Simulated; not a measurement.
# Lattice dynamics of EuSe (Fm-3m), part 2 of 3

How does EuSe (Fm-3m) vibrate, and is this structure a minimum?

DFT PBEsol+U, scalar-relativistic, plane waves, PAW.

So far. Step 3 (A magnetic order at the starting cell, 4 atoms): At this level the gap is 1.26 eV on the k-mesh of the self-consistent run, which can miss the band edges. The cell carries a net spin moment of 0.00 μB and an absolute one of 14.22 μB, so the moments cancel. Step 5 (The orders compared): The start carried on is the ferromagnetic one. The relaxed cell has a = 6.104 Å (conventional setting).

### Step 8. Tight relaxation

Phonons need a cell at rest on their own settings, so the relaxation is repeated with tight tolerances on forces and stress on the k mesh and occupations of the first response run.

Contents of input.yaml:

```yaml
crystal:
  lattice:
    - [0.0, 3.051959246, 3.051959246]
    - [3.051959246, 0.0, 3.051959246]
    - [3.051959246, 3.051959246, 0.0]
  atoms:
    - { symbol: Eu, position: [0.0, 0.0, 0.0], spin: 7.56 }
    - { symbol: Se, position: [0.5, 0.5, 0.5] }
kpoints:
  mp_grid: { grid: [8, 8, 8] }
hamiltonian:
  xc: pbesol
  hubbard: { sites: [{ species: Eu, l: f, u_eff: 6.0 }] }
scf:
  occupations: { method: gaussian, width: 0.02 }
output:
  forces: true
  stress: true
  eigenvalues: true
  populations: true
magnetization:
  spin_polarized: true
relax:
  adjacent_minimum: "off"
  f_tol: 0.001
  max_steps: 60
  cell: { stress_tol: 0.01 }
```

On the command line:

```console
$ dft run input.yaml --threads 4 --pin off --max-ram 14336MiB --backend cpu --events-out ev --progress --plain --runs-dir out
```

Numbers of over 12 decimals in the logs are rounded to 6 here.

The log of the run:

```text
[...]
Crystal: 2 atoms, lattice volume = 56.855 Å³
Basis set: ecut = 420 eV, 1139 PW (Γ), exchange–correlation on 60×60×60 points (8 copies of the dense FFT grid, shifted against one another)
Bands: 25, of which v1, the nominal top of the filled ones, is band 17 counted from 1 (16 counted from 0)
Symmetry: 48 space group operations
[...]
cell:  # Å, volume = 56.8933 Å³
    - [0, 3.052649, 3.052649]
    - [3.052649, 0, 3.052649]
    - [3.052649, 3.052649, 0]
  atoms:
    - { symbol: Eu, position: [0, 0, 0] }
    - { symbol: Se, position: [0.500000, 0.500000, 0.500000] }
--- Löwdin populations: 2 sites ---
  site symbol       q [e]    m [muB]
     0     Eu     16.7438     7.0854
     1     Se     16.2287    -0.0911
  spilling = 0.000833 (of n_electrons = 33.000000)
[key lines of the parts left out:]
SCF converged after 7 iterations
Magnetization: 7.0000 μB (20.0000 up, 13.0000 down)
Free energy (F): -14092.493673 eV
Fermi energy:    10.006265 eV
P = ⅓ Tr σ = -0.0079 GPa (-0.079 kbar)
```

Wall time 5.4 s (4 threads of Arm Neoverse V2, shared host); peak memory 0.46 GiB.

Little changed from the start: no atom moved by 0.005 Å and no cell edge by 0.1 %.

Numbers from this step:

```
site moments       : 6.877, -0.06593 μB
pressure           : -0.007933 GPa
gap on the k-mesh  : 0.4679 eV
volume per atom    : 28.45 Å³
gap by spin        : 0.4679, 1.926 eV
direct gap on mesh : 1.013 eV
```

The forces vanish by symmetry and the pressure is -0.008 GPa, within the tolerances set. The cell now holds 28.45 Å³/atom.

### Step 9. Zone-centre response

The zone centre comes first: it holds the modes that light can see, as far as symmetry allows. The response to a homogeneous field gives the Born charges and the dielectric tensor.

input.yaml, the sections that differ from step 8:

```yaml
crystal:
  lattice:
    - [0.0, 3.0526493535, 3.0526493535]
    - [3.0526493535, 0.0, 3.0526493535]
    - [3.0526493535, 3.0526493535, 0.0]
  atoms:
    - { symbol: Eu, position: [0.0, 0.0, 0.0], spin: 7.56 }
    - { symbol: Se, position: [0.5, 0.5, 0.5] }
scf:
  occupations: { method: gaussian, width: 0.02 }
  convergence: { dr2_threshold: 1.0e-10 }
output:
  eigenvalues: true
  populations: true
phonons:
  method: dfpt
  dielectric: true
  rigid_motions: translations
# kpoints, hamiltonian, magnetization: as in step 8
# relax: removed
```

The log of the run:

```text
[...]
Crystal: 2 atoms, lattice volume = 56.893 Å³
Basis set: ecut = 420 eV, 1139 PW (Γ), exchange–correlation on 60×60×60 points (8 copies of the dense FFT grid, shifted against one another)
Bands: 27, of which v1, the nominal top of the filled ones, is band 17 counted from 1 (16 counted from 0)
Symmetry: 48 space group operations
[...]
k-points: 29 of 512
[...]
SCF 1 converged in 6 iterations: F = -14092.493673 eV  dr2 = 4.71e-12
[...]
Bands: 25, of which v1, the nominal top of the filled ones, is band 17 counted from 1 (16 counted from 0)
k-points: 59 of 512 (irreducible under 8 space group operations, time reversal used)
[...]
SCF iter   1: F=—  HF=-14092.493673 eV  |F-HF|=—  |Δ(HF+E_count)|=         —  Δρ=4.98e-7 (↑4.98e-7 ↓2.91e-7)  dr2=5.87e-11  dr2_m=6.96e-11  M=7.000 μB ∫|m|=7.142 μB  β_m=0.30  ethr=2.14e-8  ⟨swp⟩=3.9  Hψ=22818  notcnv=0
eigensolver tolerance schedule: the retry pair's looser diagonalisation over-reported the residual by 120335.27 of it (diagonalisation noise at 4.91 of the residual, at the tolerance the schedule requests for it); recorded, not acted on — ethr = c·dr2/N_el stays at c = 1.0e-1
[...]
SCF iter   2: F=—  HF=-14092.493673 eV  |F-HF|=—  |Δ(HF+E_count)|=   1.16e-7  Δρ=2.69e-7 (↑2.48e-7 ↓2.69e-7)  dr2=4.43e-11  dr2_m=2.90e-11  M=7.000 μB ∫|m|=7.142 μB  β_m=0.28  ethr=1.00e-12  ⟨swp⟩=9.8  Hψ=17867  notcnv=0
SCF iter   3: F=-14092.493673 eV  HF=-14092.493673 eV  |F-HF|=3.64e-11  |Δ(HF+E_count)|=  9.09e-12  Δρ=2.11e-7 (↑1.94e-7 ↓2.11e-7)  dr2=9.91e-12  dr2_m=1.99e-11  M=7.000 μB ∫|m|=7.142 μB  ethr=1.00e-12  ⟨swp⟩=4.9  Hψ=12607  notcnv=0
SCF 2 converged in 3 iterations: F = -14092.493673 eV  dr2 = 9.91e-12
NSCF: frozen V_eff on 13 k-points
DFPT response loops at Γ: preconditioner auto → none (the input reference at scf.mixing.eps_inf says where Resta's filter doesn't serve); β = 0.30; Broyden in place of MSR1
── the response to a field inside a basis, on 8×8×8 k-points: an SCF that follows is theirs, and a resumed run solves both again ──
Bands: 21, of which v1, the nominal top of the filled ones, is band 17 counted from 1 (16 counted from 0)
k-points: 60 of 512 (irreducible under 12 space group operations)
[...]
Eigensolver: Dense (120 Hₖ)
SCF iter   1: F=—  HF=-14092.491665 eV  |F-HF|=—  |Δ(HF+E_count)|=         —  Δρ=5.61e-5 (↑5.61e-5 ↓4.81e-5)  dr2=1.27e-6  dr2_m=3.60e-7  M=7.000 μB ∫|m|=7.142 μB  β_m=0.30  ethr=1.00e-1
[...]
SCF iter   6: F=-14092.491666 eV  HF=-14092.491666 eV  |F-HF|=6.55e-11  |Δ(HF+E_count)|=  6.26e-10  Δρ=4.66e-7 (↑4.66e-7 ↓4.03e-7)  dr2=4.39e-11  dr2_m=5.83e-11  M=7.000 μB ∫|m|=7.142 μB  ethr=1.00e-12
SCF 1 converged in 6 iterations: F = -14092.491666 eV  dr2 = 4.39e-11
[...]
WARN: field response: ε∞ stands inside a basis, on 8×8×8 points; the force constants stand on the 8×8×8 k-mesh, whose period is 11.24 times the interband length at k = (0.0000, -0.5000, -0.5000) (spin ↑), direct gap 1.013 eV, under 14: take them and everything formed from them as unconverged, and compare with a denser kpoints.mp_grid
SCF converged after 3 iterations
Magnetization: 7.0000 μB (20.0000 up, 13.0000 down)
Absolute magnetization: 7.1371 μB (∫|ρ↑−ρ↓|, with the PAW one-centre terms)
[...]
Per-site moments (μB) at R_I (Å): [(6.876562, 1.259218), (-0.065928, 1.259218)]
Free energy (F): -14092.493673 eV
[...]
Internal energy: -14092.493673 eV  (E = F + TS)
E sigma→0 (E₀):  -14092.493673 eV
Fermi energy:    10.006268 eV
[...]
--- Band table (eV; the first three rows and the last of 118) ---
  k-point 0 ↑: bands = [... 13 lower, 8.3601, 8.5451, 8.5451, 8.5451, 9.7723, 9.7723, 9.7723, 11.6606, ... 4 higher]
  k-point 1 ↑: bands = [... 13 lower, 8.3719, 8.5236, 8.5236, 8.5459, 9.2161, 9.4345, 9.4345, 12.0433, ... 4 higher]
  k-point 2 ↑: bands = [... 13 lower, 8.3957, 8.4760, 8.4760, 8.5477, 8.7455, 8.9128, 8.9128, 12.3544, ... 4 higher]
  k-point 58 ↓: bands = [... 13 lower, 13.3923, 13.3923, 15.0847, 15.8027, 16.7945, 18.7545, 18.7545, 19.0324, ... 4 higher]
Occupation matrices written to <dir>
--- Phonons (Γ-DFPT): 2 representative perturbations + reference, on 59 of 512 k-points (Σ response iterations 21) ---
  k mesh reduced under 8 symmetry operations, with k and −k counted as one. Each operation leaves every solved perturbation unchanged. A smaller set is not considered because the run has a Hubbard term
  ASR residual: 6.335e-5 → 0.000e0 eV/Å²; symmetrization residual: 9.133e-8 eV/Å²
  ASR residual per site (eV/Å²): 6.33e-5 3.99e-5
  Γ frequencies (cm⁻¹): 0.00 0.00 0.00 124.43 124.43 124.43
  ε∞ (high-frequency dielectric tensor):
        7.444075    -0.000000     0.000000
       -0.000000     7.444075    -0.000000
        0.000000    -0.000000     7.444075
  ε⁰ (static dielectric tensor: ions relaxed, cell fixed):
       14.679008     0.000000    -0.000000
        0.000000    14.679008    -0.000000
       -0.000000    -0.000000    14.679008
  ε⁰ − ε∞ (ionic part):
        7.234933     0.000000    -0.000000
        0.000000     7.234933     0.000000
       -0.000000     0.000000     7.234933
  softest optical mode at Γ: 124.43 cm⁻¹; the repairs (sum rule, projections) moved no ω² at Γ by more than (0.37 cm⁻¹)²
  Born effective charges Z* (e; rows j = field, columns β = displacement):
    site 0:
         2.59439    0.00000   -0.00000
         0.00000    2.59439   -0.00000
        -0.00000   -0.00000    2.59439
    site 1:
        -2.59439   -0.00000    0.00000
        -0.00000   -2.59439    0.00000
         0.00000    0.00000   -2.59439
  Z* charge neutrality: 9.174e-4 e pre-enforcement
  solved inside a basis spanned on kpoints, on 8×8×8 k-points, its susceptibility summed on 12×12×12: ε∞ is read to err by 2.4e-2, Z* by 1.8e-2 e (field_mesh: kpoints solves on kpoints); Z* is corrected for what the basis lacks
  optical modes at Γ without the LO–TO term, one row a degenerate level:
      ω (cm⁻¹)  modes    IR ((D/Å)²/amu)
        124.43      3             8.9647
  optical modes at Γ + LO–TO along q̂ = [1.0000, 0.0000, 0.0000]:
      ω (cm⁻¹)  modes    IR ((D/Å)²/amu)
        124.43      2             5.9765
        174.74      1             2.9882
  optical modes at Γ + LO–TO along q̂ = [0.0000, 1.0000, 0.0000]:
      ω (cm⁻¹)  modes    IR ((D/Å)²/amu)
        124.43      2             5.9765
        174.74      1             2.9882
  optical modes at Γ + LO–TO along q̂ = [0.0000, 0.0000, 1.0000]:
      ω (cm⁻¹)  modes    IR ((D/Å)²/amu)
        124.43      2             5.9765
        174.74      1             2.9882
--- Löwdin populations: 2 sites ---
  site symbol       q [e]    m [muB]
     0     Eu     16.7438     7.0854
     1     Se     16.2287    -0.0911
  spilling = 0.000833 (of n_electrons = 33.000000)
```

Elapsed: 79 s, on 4 threads; peak memory 1 GiB; 4.9 min of CPU time.

The column dr2 measures how far the density is from self-consistency, as an energy; F and HF (Harris–Foulkes) agree once it is small.

Numbers from this step:

| Property | Result |
| --- | --- |
| sum-rule residual before enforcement | 6.33e-5 eV/Å² |
| miss of the charge sum rule | 9.17e-4 e |
| estimated error of the dielectric tensor | 0.02396 |
| estimated error of the Born charges | 0.01813 e |
| point group | m-3m |
| highest optical mode at the zone centre (no LO-TO term) | 124.4 cm⁻¹ |
| lowest optical zone-centre mode | 124.4 cm⁻¹ |
| mean high-frequency dielectric constant | 7.444 |
| largest Born charge (third of the trace) | 2.594 e |
| mean static dielectric constant | 14.68 |
| top of the zone-centre spectrum with the field | 174.7 cm⁻¹ |

Without the LO-TO term. Patterns of degenerate modes are one choice out of their space. The modes at Γ (shares of kinetic energy by element, %):

```tsv
mode	frequency (cm⁻¹)	symmetry	Eu %	Se %
1	0.0	acoustic	66	34
2	0.0	acoustic	66	34
3	0.0	acoustic	66	34
4	124.4	T1u	34	66
5	124.4	T1u	34	66
6	124.4	T1u	34	66
```

Displacements in mode 6 (124.4 cm⁻¹), the largest set to 1:
```
Eu1  0.00  0.00 -0.52
Se2  0.00  0.00  1.00
```

Optical modes at the zone centre, without and with the macroscopic field of the longitudinal modes; each column is sorted by frequency, so a row need not hold one and the same mode. Modes with and without the field, by row:

```tsv
rank among optical modes	no field (cm⁻¹)	q along (1, 0, 0) (cm⁻¹)
1	124.4	124.4
2	124.4	124.4
3	124.4	174.7
```

Born charge (rows field, columns displacement) (e), principal values of the symmetric part by kind of site:

```tsv
atom	atoms with these values	low	middle	high	mean
Eu1	1	2.59	2.59	2.59	2.59
Se2	1	-2.59	-2.59	-2.59	-2.59
```

In full for Eu1:

```
2.59 0.00 0.00
0.00 2.59 0.00
0.00 0.00 2.59
```

High-frequency dielectric tensor:

```
7.44 0.00 0.00
0.00 7.44 0.00
0.00 0.00 7.44
```

Static dielectric tensor (ions relaxed, fixed cell):

```
14.68  0.00  0.00
 0.00 14.68  0.00
 0.00  0.00 14.68
```

Transverse modes. Infrared lines, with heights relative to the strongest:

```tsv
position (cm⁻¹)	label	relative intensity
124	T1u	100
```

Before it was imposed, the acoustic sum rule was missed by 6.3e-5 eV/Å² and the charge sum rule by 9.2e-4 e. Small misses are needed for a sound result but don't prove that mesh and cutoff are converged. The lowest optical mode is real, 124 cm⁻¹.

The log warns of the k mesh: “the force constants stand on the 8×8×8 k-mesh, whose period is 11.24 times the interband length at k = (0.0000, -0.5000, -0.5000) (spin ↑), direct gap 1.013 eV, under 14: take them and everything formed from them as unconverged”.

(Continued in part 3 of 3.)

[Logs are printed without paths, hosts, clocks, repeated set-up lines and the standing remarks that a program may print on its own settings, such as how far it seeks lower states.]

[Hosts, paths, dates, database ids (printed as entryN), source tags and the programs' standing remarks are cut or masked in the printed files.]
